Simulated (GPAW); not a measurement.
# A GW run on ZrSe2 (P-3m1) in GPAW, with inputs changed

Aim: change inputs of a GW run on ZrSe2 (P-3m1) and see what moves.

Calculated with GPAW 26.7.0; LDA and many-body steps on it, plane waves.

This is a report of a sequence of runs, with most program output left out.

The database entry behind the starting cell differs from later determinations by our own check (c about 0.8 % long), so it need not match the best structure at ambient conditions.

**1. The structure**

It takes space group P-3m1 (No. 164, trigonal). The conventional cell has a = 3.798 Å, b = 3.798 Å, c = 6.192 Å, α = 90.00°, β = 90.00°, γ = 120.00°. Zr has 6 Se at 2.68 Å nearest. Nearest to Se lie 3 Zr at 2.68 Å. Farther neighbours and most contacts between anions are not listed.

Structure file:

```cif
data_structure
_symmetry_space_group_name_H-M 'P 1'
_symmetry_Int_Tables_number 1
_cell_length_a 3.7980
_cell_length_b 3.7980
_cell_length_c 6.1920
_cell_angle_alpha 90.000
_cell_angle_beta 90.000
_cell_angle_gamma 120.000
_cell_volume 77.35
loop_
_atom_site_label
_atom_site_type_symbol
_atom_site_fract_x
_atom_site_fract_y
_atom_site_fract_z
_atom_site_occupancy
Zr1 Zr 0.00000 0.00000 0.00000 1
Se2 Se 0.33333 0.66667 0.25000 1
Se3 Se 0.66667 0.33333 0.75000 1
```

The cell and positions come from the Crystallography Open Database and are kept as given unless a step says otherwise.

**2. Base**

This step: GPAW 26.7.0; G0W0 on LDA, plane waves, PAW.

Now the one-shot GW correction: screening in the RPA, then the self-energy of the levels asked for.

File run.py:

```python
import json
import numpy as np
from gpaw.mpi import world
from gpaw.response.g0w0 import G0W0

gw = G0W0('full.gpw',
    filename='gw',
    kpts=[0, 23],
    bands=(10, 14),
    ecut=100,
    nbands=175,
    integrate_gamma='WS',
    ppa=True)
gw.calculate()
res = {mode: {k: v for k, v in r.items() if k != 'sigma_eskwn'}
       for mode, r in gw.all_results.items()}

if world.rank == 0:
    with open('result.json', 'w') as f:
        json.dump(res, f, default=lambda x: x.tolist())
```

Launch:

```console
> mpirun -n 8 gpaw python run.py
```

Wall time 2.8 min (8 MPI ranks of Intel Xeon Platinum 8259CL at 2.50GHz (Skylake/Cascade Lake), shared host); peak memory 2.6 GiB; 22 min of CPU time.

Numbers from this step:

```
G0W0 gap on the points computed              : 1.126 eV
least direct G0W0 gap on the computed points : 2.025 eV
Z at the valence top                         : 0.7823
Z at the conduction bottom                   : 0.7831
starting gap on the mesh                     : 0.2860 eV
k of the valence top                         : 0, 0, 0
k of the conduction bottom                   : 0.5, 0.5, 0.5
```

The gap on the mesh goes from 0.29 eV to 1.13 eV, a correction of +0.84 eV.

**3. Low response cutoff**

Changes to run.py since step 2:

```diff
@@ -9,3 +9,3 @@
     bands=(10, 14),
-    ecut=100,
+    ecut=30,
     nbands=175,
```

Launch:

```console
> mpirun -n 8 gpaw python run.py
```

Elapsed: 1.9 min, on 8 MPI ranks; peak memory 2.6 GiB.

This step gave:

| Property | Result |
| --- | --- |
| G0W0 gap on the points computed | 0.9281 eV |
| least direct G0W0 gap on the computed points | 1.842 eV |
| Z at the valence top | 0.7963 |
| Z at the conduction bottom | 0.7918 |
| starting gap on the mesh | 0.2860 eV |
| k of the valence top | 0, 0, 0 |
| k of the conduction bottom | 0.5, 0.5, 0.5 |

**4. Fit frequency of the plasmon pole**

Changes to run.py since step 3:

```diff
@@ -9,6 +9,7 @@
     bands=(10, 14),
-    ecut=30,
+    ecut=100,
     nbands=175,
     integrate_gamma='WS',
-    ppa=True)
+    ppa=True,
+    E0=10.0)
 gw.calculate()
```

Launch:

```console
> mpirun -n 8 gpaw python run.py
```

Wall time 2.7 min (8 MPI ranks); peak memory 2.7 GiB; 21 min of CPU time.

Numbers from this step:

```
G0W0 gap on the points computed              : 1.099 eV
least direct G0W0 gap on the computed points : 1.965 eV
starting gap on the mesh                     : 0.2860 eV
k of the valence top                         : 0, 0, 0
k of the conduction bottom                   : 0.5, 0.5, 0.5
```

Against G0W0 in GPAW (6×6×4 mesh, 175 bands, screening to 100 eV, Godby-Needs plasmon pole), the gap moves by −0.027 eV.

**5. No empty band in the sums**

Changes to run.py since step 4:

```diff
@@ -10,6 +10,5 @@
     ecut=100,
-    nbands=175,
+    nbands=12,
     integrate_gamma='WS',
-    ppa=True,
-    E0=10.0)
+    ppa=True)
 gw.calculate()
```

Launch:

```console
> mpirun -n 8 gpaw python run.py
```

The job ended after 20 s (8 MPI ranks; peak memory 2.7 GiB).

The run ended normally, though the input holds a fault or crude settings.

The fault put into this input: no empty band in the sums.

**6. Bands and relbands together**

Changes to run.py since step 5:

```diff
@@ -10,5 +10,6 @@
     ecut=100,
-    nbands=12,
+    nbands=175,
     integrate_gamma='WS',
-    ppa=True)
+    ppa=True,
+    relbands=(-1, 1))
 gw.calculate()
```

Launch:

```console
> mpirun -n 8 gpaw python run.py
```

Elapsed: 14 s, on 8 MPI ranks; peak memory 1.2 GiB.

The run stopped with an error after 14 s.

The program's words: ValueError: Use bands or relbands!

The fault put into this input: bands and relbands together.

**7. Side by side**

Times are wall times on 8 MPI ranks of Intel Xeon Platinum 8259CL at 2.50GHz (Skylake/Cascade Lake), shared host, good to a factor of about two.

```csv
run,mesh,bands,screening cutoff (eV),DFT gap (eV),gap on the mesh (eV),direct (eV),time
base,6×6×4,175,100,0.286,1.126,2.025,2.8 min
low response cutoff,6×6×4,175,30,0.286,0.928,1.842,1.9 min
fit frequency of the plasmon pole,6×6×4,175,100,0.286,1.099,1.965,2.7 min
```

**8. Results**

| Property | Result |
| --- | --- |
| base | 1.126 eV |
| low response cutoff | 0.928 eV |
| fit frequency of the plasmon pole | 1.099 eV |
| known limits | not at the basis limit; no spin-orbit coupling; coarse k mesh |

In words: Low response cutoff: −0.198 eV against base (keys changed: ecut_chi). Fit frequency of the plasmon pole: −0.027 eV against base (keys changed: E0). Bands and cutoff are finite, so the gap is not at the basis limit. The miss can reach some tenths of an eV and take either sign; the mesh is an error of its own. These stock PAW sets were not made for GW; the filled d or f shell of Se lies in the frozen core, which bears on start and correction. In the G0W0 runs levels were corrected at 2 k points alone, so a gap called «on the mesh» is the least over those, and an edge elsewhere would be missed. The 6×6×4 mesh is coarse for this cell, which bears on the long-range parts of exchange and screening. The many-body steps are scalar-relativistic: spin-orbit coupling is not in them.

[Paths, hosts, dates, memory and timing lines, banners, echoed tables and standing remarks are left out of the program output.]

[Logs are printed without paths, hosts, clocks, repeated set-up lines and the standing remarks that a program may print on its own settings, such as how far it seeks lower states.]

[Runs of the session that timed out or met a known fault of the program may be left out.]

[Hosts, paths, dates, database ids (printed as entryN), source tags and the programs' standing remarks are cut or masked in the printed files.]
